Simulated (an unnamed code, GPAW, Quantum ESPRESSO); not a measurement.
# Bands by layer and vacuum level of bilayer T-MgBr2, part 4 of 7

Aim: the bands that angle-resolved photoemission would see on bilayer T-MgBr2, and the vacuum level.

unnamed code, Quantum ESPRESSO 7.5 and GPAW 26.7.0; DFT, PBEsol, plane-wave PAW, default files, scalar-relativistic (the session's first sound run).

So far, gap on the k-mesh (eV): step 3 (relaxing the atoms) 4.64; step 4 (bands by layer) 4.64.

## Step 7: Projected DOS and spectra

Level of this step: DFT, PBEsol, plane waves, ultrasoft GBRV pseudopotentials, scalar-relativistic (Quantum ESPRESSO).

projwfc.x splits the states by atom and shell, which the spectra need, since each shell has its own cross section.

File projwfc.in:

```
&projwfc
  prefix = 'pes'
  outdir = './tmp'
  filpdos = 'pes'
  ngauss = 0
  degauss = 0.00882
  DeltaE = 0.05
  Emin = -30.0
  Emax = 12.0
/
```

Started as:

```sh
$ OMP_NUM_THREADS=1 mpirun -n 8 projwfc.x -in projwfc.in > projwfc.out
```

Log:

```text
[banner, memory and clock lines left out]
Program PROJWFC v.7.5 starts

          URL

     ./tmp/pes.save/

     IMPORTANT: XC functional enforced from input :
     Exchange-correlation= PBESOL
                           (   1   4  10   8   0   0   0)
     Any further DFT definition will be discarded
     Please, verify this is what you really want

     negative rho (up, down):  9.820E-05 0.000E+00

     Gaussian broadening (read from input): ngauss,degauss=   0    0.008820

     Calling projwave ....
     one sub-group per band group will be used

     linear algebra parallelized on   4 procs

  Problem Sizes
  natomwfc =           26
  nx       =           13
  nbnd     =           34
  nkstot   =           19
  npwx     =         1153
  nkb      =          110

     Atomic states used for projection
     (read from pseudopotential files):

     state #   1: atom   1 (Br ), wfc  1 (l=0 m= 1)
     state #   2: atom   1 (Br ), wfc  2 (l=1 m= 1)
     state #   3: atom   1 (Br ), wfc  2 (l=1 m= 2)
     state #   4: atom   1 (Br ), wfc  2 (l=1 m= 3)
     state #   5: atom   2 (Mg ), wfc  1 (l=0 m= 1)
     state #   6: atom   2 (Mg ), wfc  2 (l=1 m= 1)
     state #   7: atom   2 (Mg ), wfc  2 (l=1 m= 2)
     state #   8: atom   2 (Mg ), wfc  2 (l=1 m= 3)
     state #   9: atom   2 (Mg ), wfc  3 (l=0 m= 1)
     state #  10: atom   3 (Br ), wfc  1 (l=0 m= 1)
     state #  11: atom   3 (Br ), wfc  2 (l=1 m= 1)
     state #  12: atom   3 (Br ), wfc  2 (l=1 m= 2)
     state #  13: atom   3 (Br ), wfc  2 (l=1 m= 3)
     state #  14: atom   4 (Br ), wfc  1 (l=0 m= 1)
     state #  15: atom   4 (Br ), wfc  2 (l=1 m= 1)
     state #  16: atom   4 (Br ), wfc  2 (l=1 m= 2)
     state #  17: atom   4 (Br ), wfc  2 (l=1 m= 3)
     state #  18: atom   5 (Mg ), wfc  1 (l=0 m= 1)
     state #  19: atom   5 (Mg ), wfc  2 (l=1 m= 1)
     state #  20: atom   5 (Mg ), wfc  2 (l=1 m= 2)
     state #  21: atom   5 (Mg ), wfc  2 (l=1 m= 3)
     state #  22: atom   5 (Mg ), wfc  3 (l=0 m= 1)
     state #  23: atom   6 (Br ), wfc  1 (l=0 m= 1)
     state #  24: atom   6 (Br ), wfc  2 (l=1 m= 1)
     state #  25: atom   6 (Br ), wfc  2 (l=1 m= 2)
     state #  26: atom   6 (Br ), wfc  2 (l=1 m= 3)

 k =   0.0000000000  0.0000000000  0.0000000000
==== e(   1) =   -76.05142 eV ====
     psi = 0.498*[#   5]+0.498*[#  18]
    |psi|^2 = 1.000
==== e(   2) =   -76.05142 eV ====
     psi = 0.498*[#   5]+0.498*[#  18]
    |psi|^2 = 1.000
==== e(   3) =   -43.00947 eV ====
     psi = 0.500*[#   6]+0.500*[#  19]
    |psi|^2 = 1.000
==== e(   4) =   -43.00947 eV ====
     psi = 0.500*[#   6]+0.500*[#  19]
    |psi|^2 = 1.000
==== e(   5) =   -43.00742 eV ====
     psi = 0.250*[#   7]+0.250*[#   8]+0.250*[#  20]+0.250*[#  21]
    |psi|^2 = 1.000
==== e(   6) =   -43.00742 eV ====
     psi = 0.250*[#   7]+0.250*[#   8]+0.250*[#  20]+0.250*[#  21]
    |psi|^2 = 1.000
==== e(   7) =   -43.00742 eV ====
     psi = 0.250*[#   7]+0.250*[#   8]+0.250*[#  20]+0.250*[#  21]
    |psi|^2 = 1.000
==== e(   8) =   -43.00742 eV ====
     psi = 0.250*[#   7]+0.250*[#   8]+0.250*[#  20]+0.250*[#  21]
    |psi|^2 = 1.000
==== e(   9) =   -16.05270 eV ====
     psi = 0.258*[#  10]+0.258*[#  14]+0.127*[#   1]+0.127*[#  23]+0.113*[#   9]
          +0.113*[#  22]+0.001*[#   2]+0.001*[#  24]
    |psi|^2 = 1.000
==== e(  10) =   -15.93402 eV ====
     psi = 0.219*[#   1]+0.219*[#  23]+0.167*[#  10]+0.167*[#  14]+0.109*[#   9]
          +0.109*[#  22]+0.002*[#  11]+0.002*[#  15]
    |psi|^2 = 1.000
==== e(  11) =   -15.49359 eV ====
     psi = 0.315*[#   1]+0.315*[#  23]+0.180*[#  10]+0.180*[#  14]+0.002*[#   9]
          +0.002*[#  22]+0.002*[#  11]+0.002*[#  15]
    |psi|^2 = 0.997
==== e(  12) =   -15.37190 eV ====
     psi = 0.276*[#  10]+0.276*[#  14]+0.222*[#   1]+0.222*[#  23]
    |psi|^2 = 0.997
==== e(  13) =    -5.53219 eV ====
     psi = 0.277*[#  11]+0.277*[#  15]+0.145*[#   2]+0.145*[#  24]+0.050*[#   9]
          +0.050*[#  22]+0.015*[#   1]+0.015*[#  23]+0.009*[#  10]+0.009*[#  14]
          +0.001*[#   5]+0.001*[#  18]
    |psi|^2 = 0.994
==== e(  14) =    -5.01114 eV ====
     psi = 0.249*[#   2]+0.249*[#  24]+0.140*[#  11]+0.140*[#  15]+0.067*[#   9]
          +0.067*[#  22]+0.022*[#  10]+0.022*[#  14]+0.016*[#   1]+0.016*[#  23]
          +0.001*[#   5]+0.001*[#  18]
    |psi|^2 = 0.992
==== e(  15) =    -3.17148 eV ====
     psi = 0.300*[#   2]+0.300*[#  24]+0.191*[#  11]+0.191*[#  15]+0.004*[#   9]
          +0.004*[#  22]+0.003*[#  10]+0.003*[#  14]
    |psi|^2 = 0.997
==== e(  16) =    -2.68061 eV ====
     psi = 0.166*[#  12]+0.166*[#  13]+0.166*[#  16]+0.166*[#  17]+0.081*[#   3]
          +0.081*[#   4]+0.081*[#  25]+0.081*[#  26]
    |psi|^2 = 0.988
[...]
psi = 0.166*[#  12]+0.166*[#  13]+0.166*[#  16]+0.166*[#  17]+0.081*[#   3]
          +0.081*[#   4]+0.081*[#  25]+0.081*[#  26]
[...]
psi = 0.129*[#   3]+0.129*[#   4]+0.129*[#  25]+0.129*[#  26]+0.118*[#  12]
          +0.118*[#  13]+0.118*[#  16]+0.118*[#  17]
[...]
psi = 0.129*[#   3]+0.129*[#   4]+0.129*[#  25]+0.129*[#  26]+0.118*[#  12]
          +0.118*[#  13]+0.118*[#  16]+0.118*[#  17]
[...]
psi = 0.280*[#  11]+0.280*[#  15]+0.210*[#   2]+0.210*[#  24]+0.005*[#   9]
          +0.005*[#  22]+0.002*[#  10]+0.002*[#  14]+0.001*[#   1]+0.001*[#  23]

[...]
psi = 0.166*[#   3]+0.166*[#   4]+0.166*[#  25]+0.166*[#  26]+0.082*[#  12]
          +0.082*[#  13]+0.082*[#  16]+0.082*[#  17]
[...]
psi = 0.166*[#   3]+0.166*[#   4]+0.166*[#  25]+0.166*[#  26]+0.082*[#  12]
          +0.082*[#  13]+0.082*[#  16]+0.082*[#  17]
[...]
psi = 0.129*[#  12]+0.129*[#  13]+0.129*[#  16]+0.129*[#  17]+0.118*[#   3]
          +0.118*[#   4]+0.118*[#  25]+0.118*[#  26]
[...]
psi = 0.129*[#  12]+0.129*[#  13]+0.129*[#  16]+0.129*[#  17]+0.118*[#   3]
          +0.118*[#   4]+0.118*[#  25]+0.118*[#  26]
[...]
psi = 0.314*[#   9]+0.314*[#  22]+0.047*[#  10]+0.047*[#  14]+0.046*[#   2]
          +0.046*[#  24]+0.039*[#   1]+0.039*[#  23]+0.025*[#  11]+0.025*[#  15]

[...]
+0.037*[#  23]+0.030*[#   2]+0.030*[#  24]+0.026*[#  10]+0.026*[#  14]

[...]
+0.003*[#  15]
[...]
psi = 0.004*[#   9]+0.004*[#  22]
[...]
+0.001*[#  11]+0.001*[#  14]+0.001*[#  15]
[...]
psi = 0.002*[#   9]+0.002*[#  22]
[...]
+0.001*[#  17]+0.001*[#  25]+0.001*[#  26]
[...]
+0.001*[#  17]+0.001*[#  25]+0.001*[#  26]
[...]
+0.001*[#  23]
[...]
+0.021*[#  11]+0.021*[#  15]+0.001*[#   9]+0.001*[#  22]
[...]
+0.004*[#  25]+0.004*[#  26]
[...]
+0.001*[#  15]
[...]
+0.001*[#  26]
[...]
k =   0.0000000000  0.3849001795  0.0000000000
[...]
+0.042*[#   2]+0.042*[#  24]+0.001*[#   1]+0.001*[#  23]
[...]
+0.032*[#  16]+0.032*[#  17]+0.001*[#   9]+0.001*[#  22]
[...]
+0.030*[#  25]+0.030*[#  26]
[...]
+0.004*[#  25]+0.004*[#  26]+0.001*[#   9]+0.001*[#  22]
[...]
+0.001*[#  12]+0.001*[#  13]+0.001*[#  16]+0.001*[#  17]
[...]
+0.002*[#  15]+0.002*[#  16]+0.002*[#  17]+0.002*[#  24]
[...]
k =   0.0000000000  0.4811252244  0.0000000000
[...]
+0.016*[#  16]+0.016*[#  17]+0.002*[#   9]+0.002*[#  22]
[...]
+0.017*[#  25]+0.017*[#  26]+0.001*[#  10]+0.001*[#  14]
[...]
+0.004*[#  25]+0.004*[#  26]
[...]
+0.002*[#  16]+0.002*[#  17]+0.001*[#   2]+0.001*[#  24]
[...]
+0.004*[#  16]+0.004*[#  17]+0.004*[#  25]+0.004*[#  26]
[...]
k =   0.0000000000 -0.5773502693  0.0000000000
[...]
+0.012*[#  25]+0.012*[#  26]+0.001*[#  10]+0.001*[#  14]
[...]
+0.001*[#  10]+0.001*[#  14]
[...]
+0.004*[#  25]+0.004*[#  26]
[...]
+0.003*[#  16]+0.003*[#  17]
[...]
+0.002*[#  16]+0.002*[#  17]
[...]
k =   0.0833333333  0.1443375673  0.0000000000
[...]
+0.066*[#  16]+0.066*[#  17]
[...]
+0.010*[#  11]+0.010*[#  15]
[...]
+0.020*[#  11]+0.020*[#  15]+0.003*[#   9]+0.003*[#  22]
[...]
+0.001*[#   2]+0.001*[#  10]+0.001*[#  14]+0.001*[#  24]
[...]
k =   0.0833333333  0.2405626122  0.0000000000
[...]
k =   0.0833333333  0.3367876571  0.0000000000
[...]
k =   0.0833333333  0.4330127019  0.0000000000
[...]
k =   0.0833333333  0.5292377468  0.0000000000
[...]
k =   0.1666666667  0.2886751346  0.0000000000
[...]
k =   0.1666666667  0.3849001795  0.0000000000
[...]
psi = 0.498*[#   5]+0.498*[#  18]
[...]
+0.006*[#  23]+0.006*[#  10]+0.006*[#  14]
[...]
+0.001*[#  12]+0.001*[#  13]+0.001*[#  16]+0.001*[#  17]
[...]
+0.001*[#   4]+0.001*[#  25]+0.001*[#  26]
[...]
psi = 0.001*[#   9]+0.001*[#  22]
[...]
psi = 0.002*[#  12]+0.002*[#  13]+0.002*[#  16]+0.002*[#  17]
[...]
k =   0.1666666667  0.4811252244  0.0000000000
[...]
psi = 0.498*[#   5]+0.498*[#  18]
[...]
psi = 0.498*[#   5]+0.498*[#  18]
[...]
psi = 0.249*[#   7]+0.249*[#   8]+0.249*[#  20]+0.249*[#  21]
[...]
psi = 0.249*[#   7]+0.249*[#   8]+0.249*[#  20]+0.249*[#  21]
[...]
+0.004*[#  23]+0.003*[#  10]+0.003*[#  14]
[...]
+0.005*[#  14]+0.004*[#   1]+0.004*[#  23]
[...]
+0.001*[#  10]+0.001*[#  14]+0.001*[#  23]
[...]
+0.069*[#   2]+0.069*[#  24]+0.009*[#   9]+0.009*[#  22]
[...]
+0.031*[#  11]+0.031*[#  15]+0.009*[#   9]+0.009*[#  22]
[...]
+0.042*[#  11]+0.042*[#  15]+0.002*[#   9]+0.002*[#  22]
[...]
+0.003*[#  11]+0.003*[#  15]+0.001*[#   9]+0.001*[#  22]
[...]
+0.016*[#  25]+0.016*[#  26]
[...]
+0.002*[#   3]+0.002*[#   4]+0.002*[#  25]+0.002*[#  26]
[...]
+0.001*[#  26]
[...]
+0.001*[#  15]+0.001*[#  25]+0.001*[#  26]
[...]
k =   0.1666666667  0.5773502693  0.0000000000
[...]
psi = 0.498*[#   5]+0.498*[#  18]
[...]
psi = 0.498*[#   5]+0.498*[#  18]
[...]
psi = 0.249*[#   7]+0.249*[#   8]+0.249*[#  20]+0.249*[#  21]
[...]
psi = 0.249*[#   7]+0.249*[#   8]+0.249*[#  20]+0.249*[#  21]
[...]
psi = 0.499*[#   6]+0.499*[#  19]
[...]
psi = 0.499*[#   6]+0.499*[#  19]
[...]
psi = 0.250*[#   7]+0.250*[#   8]+0.250*[#  20]+0.250*[#  21]
[...]
psi = 0.250*[#   7]+0.250*[#   8]+0.250*[#  20]+0.250*[#  21]
[...]
psi = 0.389*[#  10]+0.389*[#  14]+0.106*[#   1]+0.106*[#  23]
[...]
+0.002*[#  15]+0.001*[#   2]+0.001*[#  24]
[...]
+0.006*[#  22]
[...]
+0.007*[#  22]
[...]
+0.001*[#  23]+0.001*[#  10]+0.001*[#  14]
[...]
+0.002*[#  14]
[...]
+0.002*[#  14]
[...]
+0.001*[#  23]
[...]
+0.019*[#   9]+0.019*[#  22]+0.003*[#   2]+0.003*[#  24]
[...]
+0.007*[#   9]+0.007*[#  22]+0.003*[#  11]+0.003*[#  15]
[...]
+0.033*[#  25]+0.033*[#  26]
[...]
+0.034*[#   2]+0.034*[#  24]
[...]
+0.013*[#   2]+0.013*[#  24]
[...]
+0.003*[#  25]+0.003*[#  26]
[...]
+0.002*[#   9]+0.002*[#  22]
[...]
+0.010*[#  25]+0.010*[#  26]
[...]
==== e(  26) =     3.82645 eV ====
     psi = 0.299*[#   9]+0.299*[#  22]+0.025*[#   3]+0.025*[#   4]+0.025*[#  12]
          +0.025*[#  13]+0.025*[#  16]+0.025*[#  17]+0.025*[#  25]+0.025*[#  26]
          +0.003*[#  11]+0.003*[#  15]+0.002*[#  10]+0.002*[#  14]+0.002*[#   2]
          +0.002*[#  24]+0.002*[#   1]+0.002*[#  23]+0.001*[#   5]+0.001*[#  18]

    |psi|^2 = 0.820
==== e(  27) =     4.98550 eV ====
     psi = 0.010*[#   9]+0.010*[#  22]+0.006*[#   2]+0.006*[#  24]+0.002*[#  12]
          +0.002*[#  13]+0.002*[#  16]+0.002*[#  17]+0.002*[#  11]+0.002*[#  15]

    |psi|^2 = 0.048
==== e(  28) =     5.31035 eV ====
     psi = 0.010*[#   9]+0.010*[#  22]+0.004*[#  11]+0.004*[#  15]+0.004*[#   3]
          +0.004*[#   4]+0.004*[#  25]+0.004*[#  26]+0.001*[#   2]+0.001*[#  24]

    |psi|^2 = 0.047
==== e(  29) =     5.44088 eV ====
     psi = 0.004*[#  11]+0.004*[#  15]+0.001*[#   3]+0.001*[#   4]+0.001*[#  25]
          +0.001*[#  26]
    |psi|^2 = 0.015
==== e(  30) =     5.72340 eV ====
     psi = 0.006*[#   2]+0.006*[#  24]+0.003*[#  12]+0.003*[#  13]+0.003*[#  16]
          +0.003*[#  17]
    |psi|^2 = 0.026
==== e(  31) =     6.40004 eV ====
     psi = 0.002*[#   9]+0.002*[#  22]+0.002*[#   3]+0.002*[#   4]+0.002*[#  25]
          +0.002*[#  26]+0.001*[#  11]+0.001*[#  12]+0.001*[#  13]+0.001*[#  15]
          +0.001*[#  16]+0.001*[#  17]
    |psi|^2 = 0.021
==== e(  32) =     6.65097 eV ====
     psi = 0.002*[#   9]+0.002*[#  22]+0.002*[#   3]+0.002*[#   4]+0.002*[#  25]
          +0.002*[#  26]+0.001*[#  12]+0.001*[#  13]+0.001*[#  16]+0.001*[#  17]

    |psi|^2 = 0.018
==== e(  33) =     6.81896 eV ====
     psi = 0.002*[#   3]+0.002*[#   4]+0.002*[#  12]+0.002*[#  13]+0.002*[#  16]
          +0.002*[#  17]+0.002*[#  25]+0.002*[#  26]+0.001*[#   2]+0.001*[#  24]

    |psi|^2 = 0.020
==== e(  34) =     7
```

This step gave:

- gap from the DOS mesh: 4.644 eV
- share of occupied states in no projected shell: 0.0121 of the occupied states in the window

[end of part 4 of 7]

[Logs are printed without paths, hosts, clocks, repeated set-up lines and the standing remarks that a program may print on its own settings, such as how far it seeks lower states.]

[Hosts, paths, dates, database ids (printed as entryN), source tags and the programs' standing remarks are cut or masked in the printed files.]

[Maps of the electrostatic potential energy from the unnamed code leave out the sawtooth potential of an applied field or a dipole correction, so their vacuum need not be flat; work functions include it.]
